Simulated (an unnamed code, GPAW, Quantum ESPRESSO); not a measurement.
# Bands by layer and vacuum level of the (100) face of fcc Ag (10-atom slab), part 6 of 9

Aim: the bands that angle-resolved photoemission would see on the (100) face of fcc Ag (10-atom slab), and the vacuum level.

From the literature, measured:
- Work function, bare Ag(001) substrate: 4.36 eV (photoemission secondary electron cut-off; sputtered and annealed single crystal in UHV). “Tunable Energy Level Alignment in the Multilayers of Carboxylic Acids on Silver”, 2022, arxiv:2204.02141.
- Work function, clean Ag(100) surface: 4.38 eV (synchrotron photoelectron spectroscopy, secondary electron cut-off; sputtered and annealed single crystal in UHV). “Robust Dipolar Layers between Organic Semiconductors and Silver for Energy-Level Alignment”, 2023, arxiv:2312.08233.
- Work function, clean Ag(100): 4.64 eV (photoelectric measurement; bulk silver surface, earlier work; Literature value quoted for comparison). Quoted in “Spatial inhomogeneity and temporal dynamics of a 2D electron gas in interaction with a 2D adatom gas”, 2016, arxiv:1610.05007.

unnamed code, Quantum ESPRESSO 7.5 and GPAW 26.7.0; DFT, PBEsol, plane-wave PAW, default files, scalar-relativistic (the session's first sound run).

So far, work function, upper face (eV): step 3 (relaxation, PBEsol) 4.39; step 4 (layer-resolved bands, DOS and potential, PBEsol) 4.38; step 5 (with spin–orbit coupling, PBEsol spin-orbit) 4.38; step 7 (Quantum ESPRESSO: planar potential) 4.40.

### Step 9. Quantum ESPRESSO: bands

Level of this step: DFT, PBEsol, plane waves, ultrasoft GBRV pseudopotentials, scalar-relativistic (Quantum ESPRESSO).

The bands are solved at chosen points on the fixed potential, and their plane-wave coefficients give each state's share by layer.

bands.in reads:

```
&control
  calculation = 'bands'
  prefix = 'pes'
  outdir = './tmp'
  pseudo_dir = './pp'
  verbosity = 'high'
/
&system
  ibrav = 0
  nat = 10
  ntyp = 1
  ecutwfc = 40.0
  ecutrho = 200.0
  occupations = 'smearing'
  nbnd = 106
  smearing = 'fd'
  degauss = 0.00367
/
&electrons
  conv_thr = 6e-08
  mixing_beta = 0.3
  electron_maxstep = 120
  mixing_mode = 'local-TF'
  diago_full_acc = .true.
/
ATOMIC_SPECIES
Ag 107.8682 ag_pbesol_v1.4.uspp.F.UPF
CELL_PARAMETERS angstrom
 2.888884754 0.000000000 0.000000000
 -2.888884754 2.888884754 0.000000000
 0.000000000 0.000000000 31.384750000
ATOMIC_POSITIONS crystal
Ag 1.000000000 1.000000000 0.788142540
Ag 1.000000000 0.500000000 0.725475714
Ag 1.000000000 1.000000000 0.661393929
Ag 1.000000000 0.500000000 0.597631015
Ag 1.000000000 1.000000000 0.532543672
Ag 1.000000000 0.500000000 0.467456328
Ag 1.000000000 1.000000000 0.402368985
Ag 1.000000000 0.500000000 0.338606071
Ag 1.000000000 1.000000000 0.274524286
Ag 1.000000000 0.500000000 0.211857461
K_POINTS crystal
37
 0.50000000 0.00000000 0.00000000 1
 0.45833333 0.00000000 0.00000000 1
 0.41666667 0.00000000 0.00000000 1
 0.37500000 0.00000000 0.00000000 1
 0.33333333 0.00000000 0.00000000 1
 0.29166667 0.00000000 0.00000000 1
 ! [... 29 more points ...]
 0.05555556 0.05555556 0.00000000 1
 0.02777778 0.02777778 0.00000000 1
```

The run is started by

```console
$ OMP_NUM_THREADS=1 mpirun -n 8 pw.x -nk 8 -in bands.in > bands.out
```

The program printed:

```text
[banner, memory and clock lines left out]
Program PWSCF v.7.5 starts

          URL

     Atomic positions and unit cell read from directory:
     ./tmp/pes.save/

     Message from routine setup:
     using ibrav=0 with symmetry is DISCOURAGED, use correct ibrav instead

     G-vector sticks info

     bravais-lattice index     =            0
     lattice parameter (alat)  =       5.4592  a.u.
     unit-cell volume          =    1767.5663 (a.u.)^3
     number of atoms/cell      =           10
     number of atomic types    =            1
     number of electrons       =       190.00
     number of Kohn-Sham states=          106
     kinetic-energy cutoff     =      40.0000  Ry
     charge density cutoff     =     200.0000  Ry
     Exchange-correlation= SLA  PW   PSX  PSC
                           (   1   4  10   8   0   0   0)

     celldm(1)=   5.459201  celldm(2)=   0.000000  celldm(3)=   0.000000
     celldm(4)=   0.000000  celldm(5)=   0.000000  celldm(6)=   0.000000

     crystal axes: (cart. coord. in units of alat)
               a(1) = (   1.000000   0.000000   0.000000 )
               a(2) = (  -1.000000   1.000000   0.000000 )
               a(3) = (   0.000000   0.000000  10.863967 )

     reciprocal axes: (cart. coord. in units 2 pi/alat)
               b(1) = (  1.000000  1.000000 -0.000000 )
               b(2) = (  0.000000  1.000000  0.000000 )
               b(3) = (  0.000000 -0.000000  0.092047 )

     PseudoPot. # 1 for Ag read from file:
     ./pp/ag_pbesol_v1.4.uspp.F.UPF
     Pseudo is Ultrasoft + core correction, Zval = 19.0
     Generated by new atomic code, or converted to UPF format
     Using radial grid of  887 points,  6 beta functions with:
                l(1) =   0
                l(2) =   0
                l(3) =   1
                l(4) =   1
                l(5) =   2
                l(6) =   2
     Q(r) pseudized with  6 coefficients,  rinner =    1.300   1.300   1.300
                                                       1.300   1.300

     atomic species   valence    mass     pseudopotential
     Ag               19.00   107.86820     Ag( 1.00)

     16 Sym. Ops., with inversion, found ( 8 have fractional translation)

                                    s                        frac. trans.

      isym =  1     identity

 cryst.   s( 1) = (     1          0          0      )
                  (     0          1          0      )
                  (     0          0          1      )

 cart.    s( 1) = (  1.0000000  0.0000000  0.0000000 )
                  (  0.0000000  1.0000000  0.0000000 )
                  (  0.0000000  0.0000000  1.0000000 )

      isym =  2     180 deg rotation - cart. axis [0,0,1]

 cryst.   s( 2) = (    -1          0          0      )
                  (     0         -1          0      )
                  (     0          0          1      )

 cart.    s( 2) = ( -1.0000000  0.0000000  0.0000000 )
                  (  0.0000000 -1.0000000  0.0000000 )
                  (  0.0000000  0.0000000  1.0000000 )

      isym =  3     180 deg rotation - cart. axis [0,1,0]

 cryst.   s( 3) = (    -1          0          0      )    f =(  0.0000000 )
                  (     2          1          0      )       (  0.5000000 )
                  (     0          0         -1      )       ( -0.0000000 )

 cart.    s( 3) = ( -1.0000000  0.0000000  0.0000000 )    f =( -0.5000000 )
                  (  0.0000000  1.0000000  0.0000000 )       (  0.5000000 )
                  (  0.0000000  0.0000000 -1.0000000 )       ( -0.0000000 )

      isym =  4     180 deg rotation - cart. axis [1,0,0]

 cryst.   s( 4) = (     1          0          0      )    f =(  0.0000000 )
                  (    -2         -1          0      )       (  0.5000000 )
                  (     0          0         -1      )       ( -0.0000000 )

 cart.    s( 4) = (  1.0000000  0.0000000  0.0000000 )    f =( -0.5000000 )
                  (  0.0000000 -1.0000000  0.0000000 )       (  0.5000000 )
                  (  0.0000000  0.0000000 -1.0000000 )       ( -0.0000000 )

      isym =  5     180 deg rotation - cart. axis [1,1,0]

 cryst.   s( 5) = (     1          1          0      )    f =(  0.0000000 )
                  (     0         -1          0      )       (  0.5000000 )
                  (     0          0         -1      )       ( -0.0000000 )

 cart.    s( 5) = (  0.0000000  1.0000000  0.0000000 )    f =( -0.5000000 )
                  (  1.0000000  0.0000000  0.0000000 )       (  0.5000000 )
                  (  0.0000000  0.0000000 -1.0000000 )       ( -0.0000000 )

      isym =  6     180 deg rotation - cart. axis [1,-1,0]

 cryst.   s( 6) = (    -1         -1          0      )    f =(  0.0000000 )
                  (     0          1          0      )       (  0.5000000 )
                  (     0          0         -1      )       ( -0.0000000 )

 cart.    s( 6) = (  0.0000000 -1.0000000  0.0000000 )    f =( -0.5000000 )
                  ( -1.0000000  0.0000000  0.0000000 )       (  0.5000000 )
                  (  0.0000000  0.0000000 -1.0000000 )       ( -0.0000000 )

      isym =  7      90 deg rotation - cart. axis [0,0,-1]

 cryst.   s( 7) = (    -1         -1          0      )
                  (     2          1          0      )
                  (     0          0          1      )

 cart.    s( 7) = (  0.0000000  1.0000000  0.0000000 )
                  ( -1.0000000  0.0000000  0.0000000 )
                  (  0.0000000  0.0000000  1.0000000 )

      isym =  8      90 deg rotation - cart. axis [0,0,1]

 cryst.   s( 8) = (     1          1          0      )
                  (    -2         -1          0      )
                  (     0          0          1      )

 cart.    s( 8) = (  0.0000000 -1.0000000  0.0000000 )
                  (  1.0000000  0.0000000  0.0000000 )
                  (  0.0000000  0.0000000  1.0000000 )

      isym =  9     inversion

 cryst.   s( 9) = (    -1          0          0      )    f =(  0.0000000 )
[...]
cart.    s( 9) = ( -1.0000000  0.0000000  0.0000000 )    f =( -0.5000000 )
[...]
isym = 10     inv. 180 deg rotation - cart. axis [0,0,1]

 cryst.   s(10) = (     1          0          0      )    f =(  0.0000000 )
[...]
cart.    s(10) = (  1.0000000  0.0000000  0.0000000 )    f =( -0.5000000 )
[...]
isym = 11     inv. 180 deg rotation - cart. axis [0,1,0]

 cryst.   s(11) = (     1          0          0      )
[...]
cart.    s(11) = (  1.0000000  0.0000000  0.0000000 )
[...]
isym = 12     inv. 180 deg rotation - cart. axis [1,0,0]

 cryst.   s(12) = (    -1          0          0      )
[...]
cart. coord. in units 2pi/alat
        k(    1) = (   0.5000000   0.5000000   0.0000000), wk =   0.0540541
        k(    2) = (   0.4583333   0.4583333   0.0000000), wk =   0.0540541
        k(    3) = (   0.4166667   0.4166667   0.0000000), wk =   0.0540541
        k(    4) = (   0.3750000   0.3750000   0.0000000), wk =   0.0540541
        k(    5) = (   0.3333333   0.3333333   0.0000000), wk =   0.0540541
        k(    6) = (   0.2916667   0.2916667   0.0000000), wk =   0.0540541
        k(    7) = (   0.2500000   0.2500000   0.0000000), wk =   0.0540541
        k(    8) = (   0.2083333   0.2083333   0.0000000), wk =   0.0540541
        k(    9) = (   0.1666667   0.1666667   0.0000000), wk =   0.0540541
        k(   10) = (   0.1250000   0.1250000   0.0000000), wk =   0.0540541
        k(   11) = (   0.0833333   0.0833333   0.0000000), wk =   0.0540541
        k(   12) = (   0.0416667   0.0416667   0.0000000), wk =   0.0540541
        k(   13) = (   0.0000000   0.0000000   0.0000000), wk =   0.0540541
        k(   14) = (   0.0000000   0.0625000   0.0000000), wk =   0.0540541
        k(   15) = (   0.0000000   0.1250000   0.0000000), wk =   0.0540541
        k(   16) = (   0.0000000   0.1875000   0.0000000), wk =   0.0540541
[...]
cryst. coord.
[...]
k(   30) = (   0.2222222   0.2222222   0.0000000), wk =   0.0540541
        k(   31) = (   0.1944444   0.1944444   0.0000000), wk =   0.0540541
        k(   32) = (   0.1666667   0.1666667   0.0000000), wk =   0.0540541
        k(   33) = (   0.1388889   0.1388889   0.0000000), wk =   0.0540541
        k(   34) = (   0.1111111   0.1111111   0.0000000), wk =   0.0540541
        k(   35) = (   0.0833333   0.0833333   0.0000000), wk =   0.0540541
        k(   36) = (   0.0555556   0.0555556   0.0000000), wk =   0.0540541
        k(   37) = (   0.0277778   0.0277778   0.0000000), wk =   0.0540541

     Dense  grid:    84571 G-vectors     FFT dimensions: (  25,  36, 270)

     Smooth grid:    60323 G-vectors     FFT dimensions: (  24,  32, 240)

     The potential is recalculated from file :
     ./tmp/pes.save/charge-density

     negative rho (up, down):  2.667E-03 0.000E+00
     Starting wfcs are  130 randomized atomic wfcs

     Band Structure Calculation
     Davidson diagonalization with overlap

     Computing kpt #:     1  of     5 on this pool

     Computing kpt #:     2  of     5 on this pool

     Computing kpt #:     3  of     5 on this pool

     Computing kpt #:     4  of     5 on this pool

     Computing kpt #:     5  of     5 on this pool

     ethr =  3.16E-11,  avg # of iterations = 29.4

     End of band structure calculation

          k = 0.5000 0.5000 0.0000 (  7432 PWs)   bands (ev):

   -82.2420 -82.2419 -82.2146 -82.2146 -82.2067 -82.2066 -82.1771 -82.1771
   -81.9176 -81.9176 -45.8084 -45.8084 -45.8083 -45.8083 -45.7769 -45.7769
   -45.7720 -45.7720 -45.7429 -45.7429 -45.7394 -45.7393 -45.7280 -45.7280
   -45.7153 -45.7152 -45.7125 -45.7124 -45.7035 -45.7035 -45.6858 -45.6857
   -45.6756 -45.6756 -45.4707 -45.4707 -45.4707 -45.4707 -45.4125 -45.4125
     3.2372   3.2372   3.3495   3.3495   3.3871   3.3871   3.4878   3.4878
     3.5961   3.5961   3.7511   3.7511   3.8483   3.8483   4.0684   4.0684
     4.1579   4.1579   4.4768   4.4768   4.9882   4.9882   5.5228   5.5228
     6.0406   6.0406   6.0618   6.0618   6.2278   6.2278   6.4451   6.4451
     6.5659   6.5659   6.6164   6.6164   6.7143   6.7143   6.8894   6.8894
     6.9148   6.9148   6.9519   6.9519   6.9570   6.9570   6.9891   6.9891
     7.2044   7.2044  11.3682  11.3682  11.9222  11.9222  12.8021  12.8021
    13.8044  13.8044  14.9143  14.9143  16.1070  16.1070  16.4025  16.4026
    16.4494  16.4494

          k = 0.4583 0.4583 0.0000 (  7478 PWs)   bands (ev):

   -82.2422 -82.2421 -82.2148 -82.2148 -82.2069 -82.2068 -82.1774 -82.1772
   -81.9178 -81.9178 -45.8071 -45.8069 -45.8067 -45.8066 -45.7762 -45.7756
   -45.7724 -45.7707 -45.7466 -45.7417 -45.7417 -45.7376 -45.7281 -45.7270
[...]
16.4552  16.4672

          k = 0.4167 0.4167 0.0000 (  7488 PWs)   bands (ev):

[...]
16.4290  16.5522

          k = 0.3750 0.3750 0.0000 (  7494 PWs)   bands (ev):

[...]
16.4078  16.7422

          k = 0.3333 0.3333 0.0000 (  7512 PWs)   bands (ev):

[...]
16.6611  16.7061

          k = 0.2917 0.2917 0.0000 (  7556 PWs)   bands (ev):

[...]
16.5461  16.6054

          k = 0.2500 0.2500 0.0000 (  7566 PWs)   bands (ev):

[...]
16.2552  16.7069

          k = 0.2083 0.2083 0.0000 (  7568 PWs)   bands (ev):

[...]
16.9927  17.0964

          k = 0.1667 0.1667 0.0000 (  7578 PWs)   bands (ev):

[...]
17.2390  17.7572

          k = 0.1250 0.1250 0.0000 (  7608 PWs)   bands (ev):

[...]
17.0969  18.2642

          k = 0.0833 0.0833 0.0000 (  7597 PWs)   bands (ev):

[...]
16.9645  18.0648

          k = 0.0417 0.0417 0.0000 (  7627 PWs)   bands (ev):

[...]
16.8762  17.9343

          k = 0.0000 0.0000 0.0000 (  7623 PWs)   bands (ev):

[...]
16.8453  17.8913

          k = 0.0000 0.0625 0.0000 (  7621 PWs)   bands (ev):

[...]
16.8798  17.9387

          k = 0.0000 0.1250 0.0000 (  7587 PWs)   bands (ev):

[...]
16.9688  18.0168

          k = 0.0000 0.1875 0.0000 (  7591 PWs)   bands (ev):

[...]
k = 0.2222 0.4444 0.0000 (  7521 PWs)   bands (ev):

[...]
15.3556  15.3613

          k = 0.1944 0.3889 0.0000 (  7562 PWs)   bands (ev):

[...]
15.4551  15.5172

          k = 0.1667 0.3333 0.0000 (  7576 PWs)   bands (ev):

[...]
15.3616  15.8148

          k = 0.1389 0.2778 0.0000 (  7575 PWs)   bands (ev):

[...]
15.5748  15.8107

          k = 0.1111 0.2222 0.0000 (  7591 PWs)   bands (ev):

[...]
16.3335  16.5937

          k = 0.0833 0.1667 0.0000 (  7579 PWs)   bands (ev):

[...]
17.0193  17.5826

          k = 0.0556 0.1111 0.0000 (  7610 PWs)   bands (ev):

[...]
16.9740  18.0675

          k = 0.0278 0.0556 0.0000 (  7631 PWs)   bands (ev):

[...]
1.9322   2.1636   2.6320   3.1486   3.2777   3.3425   3.4079   3.4613
     3.5656   3.6060   3.6401   3.8205   3.8909   3.9366   4.0542   4.3156
     4.5372   4.7142   4.8343   4.9151   4.9249   4.9343   4.9805   4.9908
     5.1664   5.1756   5.3172   5.4014   5.5023   5.6795   5.7388   5.7768
     5.7954   5.9140   5.9175   5.9580   5.9675   5.9894   6.0736   6.0796
     6.0864   6.2293   6.3036   6.3222   6.4571   6.4643   6.5582   6.5643
     6.6696   6.6791   6.7275   6.7365   6.7913   6.8185   6.8587   6.9539
     7.5346   8.6673   9.8481  10.9062  11.4306  13.3274  14.1544  15.5228
    16.8796  17.9387

     XML data file, pseudopotentials, collected wavefunctions

[... further rows ...]
```

Hardware: 8 MPI ranks of Arm Neoverse V2, shared host.

A(k,E), total over k along the path and E. Zero: Fermi level.

Values in eV⁻¹, 12 rows by 16 columns, each cell a mean:
```
 2.0  1.3  1.1  0.6  0.7  1.1  1.7  1.7  1.9  1.6  1.2  1.1  0.7  0.7  1.1  1.7
 2.4  1.0  0.9  0.9  0.6  1.0  1.0  0.5  1.7  1.8  2.4  0.9  0.9  0.6  1.0  1.0
 1.7  1.1  0.9  1.2  1.4  0.9  0.9  1.1  1.6  1.6  2.7  0.9  1.2  1.4  0.9  0.9
 0.8  1.3  1.0  1.0  1.1  0.9  2.2  3.0  1.3  1.4  2.2  1.0  1.0  1.1  0.9  2.2
 0.4  1.6  1.2  1.0  1.0  0.9  3.5  4.7  1.6  1.7  1.5  1.2  1.0  1.0  0.9  3.5
 0.8  1.6  1.6  1.4  1.4  1.4  2.2  1.9  2.5  1.5  1.4  1.6  1.4  1.4  1.4  2.2
10.6  4.7  4.4  5.7  6.5  5.3  5.2  4.0  4.3  4.8  5.1  4.8  5.7  6.5  5.3  5.2
13.8 17.1 13.5 16.6 17.2 14.1 12.4 12.6 13.3 16.1 11.8 13.0 16.5 17.2 14.1 12.4
 5.0  8.8 15.2 14.0 13.0 18.4 17.2 15.9 13.6  9.3 14.2 17.3 14.2 13.0 18.4 17.2
 8.5 13.8 16.1  9.0  7.9  9.0  9.9 11.2 13.9 12.9 13.2 13.1  9.0  7.9  9.0  9.9
10.8  6.2  4.3  7.8  8.5  7.3  6.3  6.0  5.1  6.8  5.8  5.4  7.8  8.5  7.3  6.3
 0.9  0.6  0.7  2.7  2.9  1.4  0.7  0.6  0.5  0.6  0.5  0.7  2.7  2.9  1.4  0.7
```
Columns: k along the path (Å⁻¹) from 0 to 6.14 (not evenly spaced); rows upwards: E (eV) from -7.7 to 3.7.

Peaks of A(k,E) at the labelled points: for each region the eleven nearest the zero at most, each over 6 % of that point's highest, and the highest may be left out; weight and spread sum the levels within three half widths or 0.3 eV, so near peaks share levels. Peaks of the spectral function, the first 40 of 153 rows:

```tsv
point	weight on	E (eV)	A (1/eV)	weight near the peak	rms spread of levels (eV)
(½,0)	total	-6.28	16.41	14	0.205
(½,0)	total	-5.6	11.56	10	0.254
(½,0)	total	-5.22	7.122	6	0.175
(½,0)	total	-4.7	5.984	2	0
(½,0)	total	-4.16	6.338	2	0
(½,0)	total	-3.6	13.09	8	0.162
(½,0)	total	-2.74	24.78	18	0.19
(½,0)	total	1.68	4.645	2	0
(½,0)	total	2.24	4.718	2	0
(½,0)	total	3.12	4.458	2	0
(½,0)	top	-6.14	2.737	2.274	0.192
(½,0)	top	-5.56	3.05	2.326	0.235
(½,0)	top	-4.7	1.129	0.356	0
(½,0)	top	-4.16	1.369	0.448	0
(½,0)	top	-3.1	4.122	3.64	0.232
(½,0)	top	-2.78	3.958	3.586	0.239
(½,0)	top	-2.5	3.017	2.253	0.147
(½,0)	top	1.7	0.521	0.199	0
(½,0)	top	2.24	1.088	0.477	0
(½,0)	top	3.12	1.217	0.553	0
(½,0)	middle	-6.3	4.737	3.724	0.187
(½,0)	middle	-5.9	5.098	4.698	0.24
(½,0)	middle	-5.22	1.896	1.276	0.197
(½,0)	middle	-4.7	1.833	0.63	0
(½,0)	middle	-4.16	1.818	0.552	0
(½,0)	middle	-3.62	4.265	2.544	0.171
(½,0)	middle	-2.72	8.456	5.121	0.138
(½,0)	middle	1.68	2.001	0.909	0
(½,0)	middle	2.24	0.73	0.254	0
(½,0)	middle	3.12	1.468	0.668	0
Γ	total	-5.86	10.08	8	0.197
Γ	total	-4.76	15.69	10	0.184
Γ	total	-4.26	10.54	11	0.307
Γ	total	-3.7	20.3	17	0.23
Γ	total	-3.34	17.03	19	0.291
Γ	total	-3	17.23	15	0.217
Γ	total	-1.2	2.595	1	0
Γ	total	0	2.396	1	0
Γ	total	1.06	2.463	1	0
Γ	total	1.56	2.421	1	0
```

Levels are drawn here with a half width of 0.15 eV, so heights of A(k,E) don't compare between steps with other widths.

(Continued in part 7 of 9.)

[Logs are printed without paths, hosts, clocks, repeated set-up lines and the standing remarks that a program may print on its own settings, such as how far it seeks lower states.]

[Hosts, paths, dates, database ids (printed as entryN), source tags and the programs' standing remarks are cut or masked in the printed files.]

[Maps of the electrostatic potential energy from the unnamed code leave out the sawtooth potential of an applied field or a dipole correction, so their vacuum need not be flat; work functions include it.]
